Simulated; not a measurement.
# CdH2SO (model structure): what the settings do to the optical spectrum, part 2 of 2

Aim: to see which settings the spectrum of CdH2SO (model structure) depends on, and what each costs. The structure is a model built here, which may or may not match a known phase.

DFT, PBE, plane-wave PAW, default files, scalar-relativistic, independent-particle optical response without local fields.

So far. Step 4 (Sum at the mesh points, 11×11×1): The static polarisability stays at 1.52 Å and the least direct gap stays at 1.53 eV, in 51 % of the base run's time. Step 5 (Biaxial strain, x -2.0 %, y -2.0 %): The static polarisability goes from 1.52 to 1.51 Å, the least direct gap goes from 1.53 to 1.43 eV, the onset goes from 2.98 to 3.09 eV and the strongest peak goes from 6.04 to 6.32 eV, at about the same cost.

### 6. A changed input

In this try the input is made faulty on purpose, to show what that does.

input.yaml reads:

```yaml
crystal:
  lattice:
    - [3.9248797561, -2.9e-09, 0.0]
    - [-1.9624398755, 3.3990455771, 0.0]
    - [0.0, 0.0, 33.0055479164]
  atoms:
    - { symbol: Cd, position: [0.3333333333, 0.6666666667, 0.2998494674] }
    - { symbol: S, position: [0.0, 0.0, 0.3394626511] }
    - { symbol: O, position: [0.6666666667, 0.3333333333, 0.268765201] }
    - { symbol: H, position: [0.0, 0.0, 0.3803656861] }
    - { symbol: H, position: [0.6666666667, 0.3333333333, 0.2393122827] }
  periodic: [true, true, false]
kpoints:
  mp_grid: { grid: [8, 8, 1] }
scf:
  occupations: { method: fixed }
  max_iter: 60
hamiltonian:
  xc: pbe
  pseudopotentials: { kind: paw }
output:
  optics:
    e_range: [0, 15]
    de: 0.05
    sigma: 0.1
    nscf_kmesh: { grid: [12, 12, 1] }
    bands: { spectra_wanted_up_to: 15 }
    scissors: -8.0
```

Launch:

```console
dft run input.yaml --threads 4 --pin off --max-ram 8192MiB --backend cpu --events-out ev --progress --plain --runs-dir out
```

Numbers of over 12 decimals in the logs are rounded to 6 here.

Log:

```text
Engine: dft, x86_64-unknown-linux-gnu
Pseudopotentials: kind: paw
Pseudopotential: Cd, paw, valence charge 20, recommended cutoff 420 eV (normal), Cd.paw
Pseudopotential: S, paw, valence charge 6, recommended cutoff 420 eV (normal), S.paw
Pseudopotential: O, paw, valence charge 6, recommended cutoff 420 eV (normal), O.paw
Pseudopotential: H, paw, valence charge 1, recommended cutoff 420 eV (normal), H.paw
Functional definition: PBE
  parameter kappa = 0.804
  parameter beta = 0.066725
  exchange = pbe_x(kappa = kappa, mu = beta*pi^2/3)
  correlation = pbe_c(beta = beta)
Crystal: 5 atoms, lattice volume = 440.322 Å³
Basis set: ecut = 420 eV, 8715 PW (Γ)
Bands: 22, of which v1, the nominal top of the filled ones, is band 17 counted from 1 (16 counted from 0)
Symmetry: 6 space group operations
Space group: P3m1 (ITA 156), of the structure as read, at distance tolerance 7.6e-5 Å
k-points: 10 of 64 (time reversal used)
Non-local potential: Cd, projectors of the file, l = 0: 3, l = 1: 2, l = 2: 2, l = 3: 1
Non-local potential: S, projectors of the file, l = 0: 2, l = 1: 2, l = 2: 2
Non-local potential: O, projectors of the file, l = 0: 2, l = 1: 2, l = 2: 1
Non-local potential: H, projectors of the file, l = 0: 2, l = 1: 1
PAW form: soft (Blöchl's): semilocal exchange-correlation on the pseudo side does not see the compensation charge
PAW one-centre angular grid: Cd, 590 points (default); XC on 64 Gauss nodes
PAW one-centre angular grid: S, 110 points (default); XC on 64 Gauss nodes
PAW one-centre angular grid: O, 110 points (default); XC on 64 Gauss nodes
PAW one-centre angular grid: H, 110 points (default); XC on 64 Gauss nodes
Initial density: superposition of atomic densities (neutral atoms: chi_scale 0, normalization atom), corrected by the library's trained network
Initial wavefunctions: pseudopotential atomic-orbital guess
Functional: x = pbe(κ = 0.804, μ = 0.219515), c = pbe(β = 0.066725)
SCF iter   1: F=—  HF=-9756.076093 eV  |F-HF|=—  |Δ(HF+E_count)|=         —  Δρ=1.20e-3  dr2=4.13e-2  ethr=1.77e-3  ⟨swp⟩=6.4  Hψ=1053  notcnv=0  defer=29
preconditioner: auto → Resta (q_TF=auto, 1.780 Å⁻¹)  ε∞=1.6  [insulator: Δε(μ)=1.814 eV  Ē_g=11.479 eV  n_scr=18 (ndim 8)  ℏωp=9.0 eV  f_vac=0.810  ε∞_Penn≈1.6  vacuum switching on, ρ_ref=9.6e-3 e/Å³]
SCF iter   2: F=—  HF=-9756.069202 eV  |F-HF|=—  |Δ(HF+E_count)|=   6.89e-3  Δρ=1.06e-3  dr2=1.06e-2  ethr=1.21e-4  ⟨swp⟩=4.2  Hψ=533  notcnv=0  defer=30
SCF iter   3: F=—  HF=-9756.067794 eV  |F-HF|=—  |Δ(HF+E_count)|=   1.41e-3  Δρ=4.86e-4  dr2=2.22e-3  ethr=3.11e-5  ⟨swp⟩=3.8  Hψ=347  notcnv=0  defer=30
SCF iter   4: F=—  HF=-9756.067877 eV  |F-HF|=—  |Δ(HF+E_count)|=   8.21e-5  Δρ=3.04e-4  dr2=7.21e-4  ethr=6.52e-6  ⟨swp⟩=3.1  Hψ=318  notcnv=0  defer=30
[...]
SCF iter  12: F=-9756.067914 eV  HF=-9756.067914 eV  |F-HF|=4.18e-11  |Δ(HF+E_count)|=  5.82e-11  Δρ=2.23e-8  dr2=6.73e-12  ethr=1.00e-12  ⟨swp⟩=19.2  Hψ=1197  notcnv=0
SCF 1 converged in 12 iterations: F = -9756.067914 eV  dr2 = 6.73e-12
[...]
NSCF: frozen V_eff on 19 k-points
WARN: output.optics: the band pass at 175 bands failed: optics analysis refused: output.optics.scissors = -8 eV cannot be applied: the least direct gap is 1.531180 eV, at k = (0.000000, 0.000000, 0.000000) in fractional coordinates (k-point 0, solve channel 0, both counted from 0), and the shift would move that transition to zero photon energy or below. Give a shift above -1.531180 eV, or none. The run goes on with spectra that are summed over 22 bands without it; where that sum gives spectra that were to be completed, the notice optics_band_completion says what they give
NSCF: frozen V_eff on 19 k-points
WARN: output.optics: not made: optics analysis refused: output.optics.scissors = -8 eV cannot be applied: the least direct gap is 1.531180 eV, at k = (0.000000, 0.000000, 0.000000) in fractional coordinates (k-point 0, solve channel 0, both counted from 0), and the shift would move that transition to zero photon energy or below. Give a shift above -1.531180 eV, or none. The run goes on to what it still can, and will not end as completed
SCF converged after 12 iterations
Free energy (F): -9756.067914 eV
Harris-Foulkes:  -9756.067914 eV  (|F-HF|=4.18e-11)
Internal energy: -9756.067914 eV  (E = F + TS)
E sigma→0 (E₀):  -9756.067914 eV
Fermi energy:    -4.249708 eV
--- Per-component energies (eV) ---
  E_band       = -885.180356
  E_kinetic    = 812.564659
  E_local      = -60024.882421  (includes V_loc(G=0)·N_el)
  E_nonlocal   = 115.064955
  E_hartree    = 29610.378715
  E_xc         = -363.872611
  E_vxc        = -423.951045  (∫ρ·V_xc dr)
  E_paw        = -4844.386089  (= ΣΔE_a)
  E_vpaw       = -584.734119  (= ΣTr[D̂ρ^β])
  E_aug_tail   = -0.000053  (compensation charges beyond the density's cutoff)
  E_ewald      = 24939.064930
  E_smearing   = -0.000000  (= −TS)
  E_closure    = -0.000000  (closes the sum)
  Σ components = -9756.067914   (vs F -9756.067914, Δ=0.00e0)
--- Band table (eV; the first three rows and the last of 10) ---
  k-point 0: bands = [... 13 lower, -5.7800, -5.7800, -4.2497, -4.2497, -2.7185, -0.8334 (-0.8337°), -0.2527, 0.0904, ... 1 higher]
  k-point 1: bands = [... 13 lower, -6.1112, -5.8677, -4.7401, -4.3043, -2.3081, -0.6242 (-0.6245°), -0.0548, 0.2646, ... 1 higher]
  k-point 2: bands = [... 13 lower, -6.7644, -6.0990, -5.6043, -4.4031, -1.4640 (-1.4640°), -0.1182 (-0.1183°), 0.3522 (0.3466°?), 0.7304, ... 1 higher]
  k-point 9: bands = [... 13 lower, -7.9662, -6.2971, -6.0526, -5.4391, 0.1854, 0.8804, 1.7045 (1.7046°), 2.4090, ... 1 higher]
  ° read free of the cell's end (the report's vacuum.weakly_bound_levels)
  °? not known for the slab's own: over its row's bound_up_to_ev there, or no deeper under its free states than its continued_xc_part_ev in size
Error: optics analysis refused: output.optics.scissors = -8 eV cannot be applied: the least direct gap is 1.531180 eV, at k = (0.000000, 0.000000, 0.000000) in fractional coordinates (k-point 0, solve channel 0, both counted from 0), and the shift would move that transition to zero photon energy or below. Give a shift above -1.531180 eV, or none
```

Elapsed: 38 s, on 4 threads of Intel Xeon Platinum 8488C (Sapphire Rapids), shared host; peak memory 2.2 GiB.

The run ended with an error after its SCF cycle had converged; no result of it is taken.

The program's message: “Error: optics analysis refused: output.optics.scissors = -8 eV cannot be applied: the least direct gap is 1.531180 eV, at k = (0.000000, 0.000000, 0.000000) in fractional coordinates (k-point 0, solve …”

The fault put into the input: a negative scissors shift larger than the direct gap (output.optics.scissors = -8.0).

The cure is to go back to the base run's input.

### 7. Spin-orbit coupling

Spin-orbit coupling splits p, d and f bands, most on heavy atoms, and doubles the states to solve for.

This step: DFT, PBE, plane-wave PAW, default files, with spin-orbit coupling, independent-particle optical response without local fields.

Edit input.yaml of step 6 so:

```diff
@@ -16,6 +16,8 @@
   occupations: { method: fixed }
-  max_iter: 60
 hamiltonian:
   xc: pbe
-  pseudopotentials: { kind: paw }
+  pseudopotentials: { kind: paw_fr }
+magnetization:
+  noncollinear: true
+  spin_orbit: true
 output:
@@ -27,2 +29 @@
     bands: { spectra_wanted_up_to: 15 }
-    scissors: -8.0
```

Log:

```text
[...]
Crystal: 5 atoms, lattice volume = 440.322 Å³
Basis set: ecut = 420 eV, 8715 PW (Γ)
Bands: 44, of which v1, the nominal top of the filled ones, is band 34 counted from 1 (33 counted from 0)
[...]
k-points: 10 of 64 (time reversal used)
[...]
SCF 1 converged in 13 iterations: F = -9758.759252 eV  dr2 = 1.07e-12
[...]
SCF converged after 13 iterations
Magnetization: |M| = 0.0000 μB,  M = (+0.0000, +0.0000, +0.0000) μB
[...]
Free energy (F): -9758.759252 eV
[...]
Fermi energy:    -4.229783 eV
[...]
(head of the table of spectra)
# eps_inf(xx yy zz) = 1.578535 1.578535 1.469440
# eps_inf_bands = all
# eps_inf_summed_bands(xx yy zz) = 1.552608 1.552608 1.445977
# eps_inf_completed(xx yy zz) = 1.578535 1.578535 1.469440
# k_sum = mesh_cells
# eps2_relative_error = 0.0011
# eps_inf_relative_error = 0.0053
# f_sum_n_eff(xx yy zz) = 13.531985 13.531985 14.755528 of n_electrons = 34.000000
# f_sum_n_eff_momentum_only(xx yy zz) = 13.402642 13.402642 14.611433
# n_bands = 189
# n_bands_set_by = photon_energy
# valid_up_to_ev = 19.829187
# evaluated_top_ev = 124.300000
# all_electron_strengths = true
# band_completion = completed
# lanczos_steps = 6
# wanted_up_to_ev = 15.000000
# change_inside_cells = 0.0002 (estimated)
```

Elapsed: 4.7 min, on 4 threads; peak memory 3.8 GiB; 16 min of CPU time.

Read-outs, printed or worked out from the files:

* static polarisability along x: 1.520 Å
* onset (0.5 % absorbance, or the direct gap if higher): 2.974 eV
* strongest absorbance peak: 6.040 eV
* peak absorbance: 10.81 %
* least direct gap on the mesh: 1.511 eV
* bands summed: 189
* spectra valid up to: 19.83 eV
* program's estimate of the k-sum error in Im epsilon: 0.11 %
* electrons in the f-sum: 13.53

The absorbance of the free sheet has structure finer than the step of the table below, so its rows give means over 0.5 eV, whole bins alone (the curve runs from 0 to 15 eV). Peaks (eV: height): base run 6.05: 10.8, 7.90: 7.79, 8.45: 9.64, 11.05: 6.87, 12.05: 6.64, 13.55: 6.22; spin-orbit coupling 6.05: 10.8, 7.90: 7.67, 8.55: 8.99, 11.05: 6.89, 12.05: 6.32, 13.55: 5.99.

The runs together. Absorbance of the free sheet against photon energy; means over each step:

```tsv
photon energy (eV)	base run (%)	spin-orbit coupling (%)
1.0	0	0
1.5	0.140	0.140
2.0	0.259	0.258
2.5	0.252	0.252
3.0	0.929	0.933
3.5	2.11	2.11
4.0	2.01	2.01
4.5	2.72	2.75
5.0	5.99	6.00
5.5	6.08	6.09
6.0	9.10	9.09
6.5	7.39	7.41
7.0	6.49	6.49
7.5	5.78	5.82
8.0	6.71	6.97
8.5	8.88	8.50
9.0	7.71	7.74
9.5	6.54	6.56
10.0	4.67	4.66
10.5	5.50	5.50
11.0	6.33	6.35
11.5	5.22	5.26
12.0	5.75	5.61
12.5	4.86	4.97
13.0	4.73	4.74
13.5	5.49	5.42
14.0	3.75	3.82
14.5	4.43	4.46
```

The static polarisability stays at 1.52 Å, the least direct gap goes from 1.53 to 1.51 eV, the onset hardly moves (2.976 to 2.974 eV) and the strongest peak stays at 6.04 eV, at 7.3 times the base run's time.

### 8. Functional r2SCAN

r2SCAN is a meta-GGA; through the kinetic-energy density it tends to open gaps somewhat over a GGA.

This step: DFT, r2SCAN, plane-wave PAW, default files, scalar-relativistic, independent-particle optical response without local fields.

Edit input.yaml of step 7 so:

```diff
@@ -17,7 +17,4 @@
 hamiltonian:
-  xc: pbe
-  pseudopotentials: { kind: paw_fr }
-magnetization:
-  noncollinear: true
-  spin_orbit: true
+  xc: r2scan
+  pseudopotentials: { kind: paw }
 output:
```

Log:

```text
[...]
Crystal: 5 atoms, lattice volume = 440.322 Å³
Basis set: ecut = 500 eV, 11107 PW (Γ), exchange–correlation on 120×120×972 points (64 copies of the dense FFT grid, shifted against one another)
Bands: 22, of which v1, the nominal top of the filled ones, is band 17 counted from 1 (16 counted from 0)
[...]
k-points: 10 of 64 (time reversal used)
[...]
SCF 1 converged in 11 iterations: F = -9775.086943 eV  dr2 = 1.15e-12
[...]
SCF converged after 11 iterations
Free energy (F): -9775.086943 eV
[...]
Fermi energy:    -4.450987 eV
[...]
(head of the table of spectra)
# eps_inf(xx yy zz) = 1.486978 1.486978 1.414994
# eps_inf_bands = all
# eps_inf_summed_bands(xx yy zz) = 1.460808 1.460808 1.391416
# eps_inf_completed(xx yy zz) = 1.486978 1.486978 1.414994
# k_sum = mesh_cells
# eps2_relative_error = 0.0013
# eps_inf_relative_error = 0.0050
# f_sum_n_eff(xx yy zz) = 13.802030 13.802030 15.141687 of n_electrons = 34.000000
# f_sum_n_eff_momentum_only(xx yy zz) = 12.471137 12.471137 13.682890
# n_bands = 92
# n_bands_set_by = photon_energy
# valid_up_to_ev = 20.068245
# evaluated_top_ev = 127.400000
# all_electron_strengths = true
# band_completion = completed
# lanczos_steps = 7
# wanted_up_to_ev = 15.000000
# change_inside_cells = 0.0002 (estimated)
```

It took 77 s on 4 threads; peak memory 2.2 GiB; 4.9 min of CPU time.

Numbers from this step:

```
static polarisability along x                         : 1.279 Å
onset (0.5 % absorbance, or the direct gap if higher) : 3.580 eV
strongest absorbance peak                             : 6.644 eV
peak absorbance                                       : 10.79 %
least direct gap on the mesh                          : 2.032 eV
bands summed                                          : 92
spectra valid up to                                   : 20.07 eV
program's estimate of the k-sum error in Im epsilon   : 0.13 %
electrons in the f-sum                                : 13.80
```

The absorbance of the free sheet has structure finer than the step of the table below, so its rows give means over 0.5 eV, whole bins alone (the curve runs from 0 to 15 eV). Peaks (eV: height): base run 6.05: 10.8, 7.90: 7.79, 8.45: 9.64, 11.05: 6.87, 12.05: 6.64, 13.55: 6.22; functional r2SCAN 6.65: 10.8, 8.40: 7.69, 9.10: 9.99, 11.75: 6.61, 12.35: 6.64, 14.40: 6.93.

The runs together. The absorbance of the free sheet by photon energy; means over each step:

```tsv
photon energy (eV)	base run (%)	functional r2SCAN (%)
1.0	0	0
1.5	0.140	0
2.0	0.259	0.108
2.5	0.252	0.215
3.0	0.929	0.213
3.5	2.11	0.570
4.0	2.01	1.94
4.5	2.72	2.01
5.0	5.99	2.53
5.5	6.08	6.02
6.0	9.10	6.34
6.5	7.39	9.03
7.0	6.49	7.42
7.5	5.78	6.83
8.0	6.71	5.75
8.5	8.88	6.50
9.0	7.71	8.42
9.5	6.54	7.92
10.0	4.67	7.12
10.5	5.50	5.08
11.0	6.33	5.13
11.5	5.22	6.34
12.0	5.75	5.71
12.5	4.86	5.83
13.0	4.73	5.34
13.5	5.49	4.75
14.0	3.75	4.92
14.5	4.43	5.19
```

The static polarisability goes from 1.52 to 1.28 Å, the least direct gap goes from 1.53 to 2.03 eV, the onset goes from 2.98 to 3.58 eV and the strongest peak goes from 6.04 to 6.64 eV, at 2.0 times the base run's time.

### 9. Cost and result

Missteps, static runs and runs along another axis are left out of this table.

Times are for 4 threads of Intel Xeon Platinum 8488C (Sapphire Rapids), shared host. The series side by side:

```tsv
no.	run	static polarisability along x (Å)	least direct gap on the mesh (eV)	time	memory (GiB)
1	spectrum	1.518	1.531	38 s	1.6
2	sum at the mesh points, 11×11×1 (k not converged)	1.519	1.531	20 s	1.3
3	biaxial strain, x -2.0 %, y -2.0 %	1.511	1.435	37 s	1.6
4	spin-orbit coupling	1.520	1.511	4.7 min	3.8
5	functional r2SCAN	1.279	2.032	77 s	2.2
```

### 10. What came out

- static polarisability along x: 1.52 Å
- onset (0.5 % absorbance, or the direct gap if higher): 2.98 eV
- strongest absorbance peak: 6.04 eV
- peak absorbance: 10.8 %

The static polarisability, missteps apart, moves most in “functional r2SCAN” (-16 %). It changes by under 1 % in “biaxial strain, x -2.0 %, y -2.0 %”, “spin-orbit coupling” and “sum at the mesh points, 11×11×1”. The absorbance passes 0.5 % only at 2.98 eV, 1.44 eV above the least direct gap: the lowest transitions are weak or forbidden for this polarisation, or few states take part. Across the runs of step 9 the static polarisability along x runs from 1.28 Å (functional r2SCAN) to 1.52 Å (spin-orbit coupling), while the wall time spans a factor of 14. Excitons and phonon-assisted transitions are missing, and so are local fields; PBE gaps are as a rule too small, which pulls the onset down and the polarisability up. In the base run ε includes the program's bounded estimate of what the bands above those summed add. In the base run the cell is 33.0 Å high, and the in-plane polarisability is (ε − 1) times that height over 4π; a run in another cell uses its own height.

[Logs are printed without paths, hosts, clocks, repeated set-up lines and the standing remarks that a program may print on its own settings, such as how far it seeks lower states.]

[Hosts, paths, dates, database ids (printed as entryN), source tags and the programs' standing remarks are cut or masked in the printed files.]
